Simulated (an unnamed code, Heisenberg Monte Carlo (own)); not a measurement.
# KNiF3: the spin model worked by hand

The couplings of KNiF3 come from one DFT run. What ordering temperature do they give in mean field, and can the program's values be reproduced by hand?

Program: the unnamed code. Level of theory: PBE with U = 6 eV on Ni d; plane-wave spin-polarised DFT, collinear, PAW, exchange couplings from one run's states; PAW set soft_1. Results are calculated unless marked as measured.

**Measured values to reproduce.**

For KNiF3, cubic perovskite (literature value for the cubic antiferromagnet), “Incipient geometric lattice instability of cubic fluoroperovskites” (2021, arxiv:2110.13026) quotes earlier work: ordering temperature (Neel temperature) 244.8 K.

The database entry behind the starting cell differs from later determinations by our own check (about 0.35 % short), so it need not match the best structure at ambient conditions.

### Step 1. The starting structure

Symmetry: Pm-3m, No. 221, cubic system. Conventional cell: a = 4.000 Å, b = 4.000 Å, c = 4.000 Å, α = 90.00°, β = 90.00°, γ = 90.00°. K has 12 F at 2.83 Å nearest. Nearest to Ni lie 6 F at 2.00 Å. Nearest to F lie 2 Ni at 2.00 Å and 4 K at 2.83 Å. Farther neighbours and most contacts between anions are not listed.

As a file:

```cif
data_structure
_symmetry_space_group_name_H-M 'P 1'
_symmetry_Int_Tables_number 1
_cell_length_a 8.0000
_cell_length_b 5.6569
_cell_length_c 5.6569
_cell_angle_alpha 60.000
_cell_angle_beta 45.000
_cell_angle_gamma 45.000
_cell_volume 128.00
loop_
_atom_site_label
_atom_site_type_symbol
_atom_site_fract_x
_atom_site_fract_y
_atom_site_fract_z
_atom_site_occupancy
K1 K 0.00000 0.00000 0.00000 1
K2 K 0.50000 0.00000 0.00000 1
Ni3 Ni 0.75000 0.50000 0.50000 1
Ni4 Ni 0.25000 0.50000 0.50000 1
F5 F 0.00000 0.50000 0.00000 1
F6 F 0.50000 0.50000 0.00000 1
F7 F 0.50000 0.50000 0.50000 1
F8 F 0.00000 0.50000 0.50000 1
F9 F 0.00000 0.00000 0.50000 1
F10 F 0.50000 0.00000 0.50000 1
```

### Step 2. Given

File input.yaml:

```yaml
crystal:
  lattice:
    - [8.0, 0.0, 0.0]
    - [4.0, 4.0, 0.0]
    - [4.0, 0.0, 4.0]
  atoms:
    - { symbol: K, position: [0.0, 0.0, 0.0] }
    - { symbol: K, position: [0.5, 0.0, 0.0] }
    - { symbol: Ni, position: [0.75, 0.5, 0.5], spin: 1.7 }
    - { symbol: Ni, position: [0.25, 0.5, 0.5], spin: -1.7 }
    - { symbol: F, position: [0.0, 0.5, 0.0] }
    - { symbol: F, position: [0.5, 0.5, 0.0] }
    - { symbol: F, position: [0.5, 0.5, 0.5] }
    - { symbol: F, position: [0.0, 0.5, 0.5] }
    - { symbol: F, position: [0.0, 0.0, 0.5] }
    - { symbol: F, position: [0.5, 0.0, 0.5] }
magnetization:
  spin_polarized: true
kpoints:
  mp_grid: { grid: [3, 6, 6] }
  band_path:
    path:
      - [0.0, 0.0, 0.0]
      - [0.0, 0.5, 0.0]
      - [0.25, 0.625, 0.25]
      - [0.75, 0.75, 0.375]
      - [0.0, 0.0, 0.0]
      - [0.5, 0.5, 0.5]
      - [0.5, 0.75, 0.25]
    npoints: 11
hamiltonian:
  xc: pbe
  hubbard:
    sites: [{ species: Ni, l: d, u_eff: 6.0, starting_ns: occupation_matrices }]
    projectors: ortho-atomic
  pseudopotentials: { kind: paw, paw: { folder: soft_1 } }
scf:
  occupations: { method: fermi_dirac, width: 0.05 }
  lower_state_search: "off"
output:
  write_bands: true
  eigenstates:
    nscf_kmesh: { grid: [4, 8, 8] }
    top_band: c96
    exchange_couplings: { magnetic: [{ species: Ni }] }
checkpoint:
  read: ground.run
```

Command:

```console
dft run input.yaml --threads 4 --pin off --max-ram 8192MiB --backend cpu --events-out ev --progress --plain --runs-dir out
```

Numbers of over 12 decimals in the logs are rounded to 6 here.

The program printed:

```text
[...]
k-point 0 ↑: bands = [... 44 lower, 3.8040, 3.8533, 3.8533, 3.8533, 10.0604, 10.0605, 10.3447, 14.0570, ... 8 higher]
  k-point 1 ↑: bands = [... 44 lower, 3.8136, 3.8454, 3.8454, 3.8736, 9.9107, 10.0608, 10.8743, 14.2122, ... 8 higher]
  k-point 2 ↑: bands = [... 44 lower, 3.7504, 3.8018, 3.9094, 3.9095, 9.6430, 10.0617, 12.1880, 14.3414, ... 8 higher]
  k-point 19 ↓: bands = [... 44 lower, 3.7504, 3.8018, 3.9094, 3.9094, 9.6430, 10.0616, 12.1880, 14.3414, ... 8 higher]
Occupation matrices written to <dir>
[key lines of the parts left out:]
SCF converged after 13 iterations
Magnetization: 0.0000 μB (48.0000 up, 48.0000 down)
Free energy (F): -19608.808608 eV
Fermi energy:    6.854842 eV
```

The job ended after 3.2 min (4 threads of INTEL XEON PLATINUM 8581C at 2.10GHz (Emerald Rapids), shared host; peak memory 2.3 GiB; 13 min of CPU time).

This run about the antiferromagnetic state, at constrained moments, gave the couplings below. The convention is E = −Σ J_ij e_i·e_j over ordered pairs of unit vectors, so every pair counts twice and J > 0 favours parallel moments. The Ni atoms that carry the moments see the same couplings, so one of them stands for all; s is +1 for neighbours whose moment is parallel in this state and −1 for opposed ones.

```
distance (Å)  neighbours z   s  J (meV)
        4.00             6  -1     -5.4
        5.66            12  +1  -0.0878
```

Shells beyond 5.66 Å are left out: from this cut on the running sum stays, over the next shells, within 2.5 % of the sum out to 11.3 Å, so closeness to the program's value is partly built in; the exercise shows the formula.

### Step 3. Mean-field temperature

In mean field each spin sees h = 2 J₀ m along its own direction, with J₀ = Σ z s J (the 2 comes from counting each pair twice). For classical unit spins m = coth x − 1/x with x = h/k_BT, which is x/3 for small x, so order sets in at k_BT = 2 J₀/3.

| distance (Å) | z × s × J | term (meV) | running J₀ (meV) | 2 J₀/3k_B (K) |
| --- | --- | --- | --- | --- |
| 4.00 | 6 × (-1) × (-5.4) | 32.4 | 32.4 | 251 |
| 5.66 | 12 × (+1) × (-0.0878) | -1.05 | 31.3 | 243 |

With k_B = 0.08617 meV/K: T = 2 × 31.35 / (3 × 0.08617) = 243 K. The program, summing all shells, gives 245 K.

### Step 4. A check against total energies

The energy of a collinear order is −Σ z s J a spin, with the signs s of that order. Summed by program over every pair out to 11.3 Å, against the free energies of self-consistent runs at a smearing of 0.05 eV (meV a magnetic atom, above «antiferro q=(1/2,1/2,1/2) +−»; q in fractions of the reciprocal vectors of the smallest cell):

| typed order | from the couplings | self-consistent | largest moment (μB) |
| --- | --- | --- | --- |
| antiferro q=(0,1/2,1/2) +− | 20.2 | 19.9 | 1.74 |
| antiferro q=(0,0,1/2) +− | 41.8 | 40.8 | 1.75 |
| ferro + | 64.8 | 64.6 | 1.76 |

### Step 5. Results

```
J₀ from the table                     : 31.3 meV
mean-field temperature by hand        : 243 K
mean-field temperature of the program : 245 K
```

In words: The table gives J₀ = 31.3 meV and a mean-field temperature of 243 K, 1.1 % from the program's value. Summed by distance, the neighbours at 4.00 Å support the order most, with 32.4 meV. The couplings miss the energies of the other orders by up to 2 %; leaving out the last 1 Å of pairs moves the sums by under 0.01 meV. Fluctuations lower the estimate: 161 K by Tyablikov, 164 K by Monte Carlo (own code), smoothed heat-capacity peak and 182 K by its susceptibility peak, against 245 K in mean field. Possible causes of the miss against experiment: the U used is a customary value; classical spins order lower than quantum ones.

What this leaves open: The temperatures are classical; the common factor (S+1)/S = 2 would raise each of them, so which level comes nearest to experiment can rest on a cancellation. On simple test lattices, Monte Carlo cells of this size put the heat-capacity peak about 5 % under the transition. This exercise is set only for crystals whose listed pairs give the program's mean-field value within 4 %, so that agreement is no test of the method. Temperatures are for classical spins of fixed length. The cell is a database entry; whether it is the phase that this substance takes at low temperature was not checked, so the results belong to this structure alone. The program's own search for lower states was off in the run that this rests on.

Calculation against experiment:

| quantity | measured | mean field, by hand | Tyablikov | Monte Carlo (own code), smoothed heat-capacity peak | its susceptibility peak |
| --- | --- | --- | --- | --- | --- |
| ordering temperature (K) | 244.8 | 243 (-0.9 %) | 161 (-34.3 %) | 164 (-32.9 %) | 182 (-25.7 %) |

Measured values from arxiv:2110.13026 (2021).

Verdict: For the ordering temperature, of the levels listed nearest comes mean field, by hand (-0.9 %, good agreement) and farthest Tyablikov (-34.3 %, a clear miss). No cell relaxation is part of this session.

[Logs and program files are shortened in this print: banners, set-up blocks, solver, clock and traceback lines can be left out without a mark of their own.]

[Logs are printed without paths, hosts, clocks, repeated set-up lines and the standing remarks that a program may print on its own settings, such as how far it seeks lower states.]

[Hosts, paths, dates, database ids (printed as entryN), source tags and the programs' standing remarks are cut or masked in the printed files.]

[Where a cell is said to come from a database of computed structures, the database is the Materials Project.]
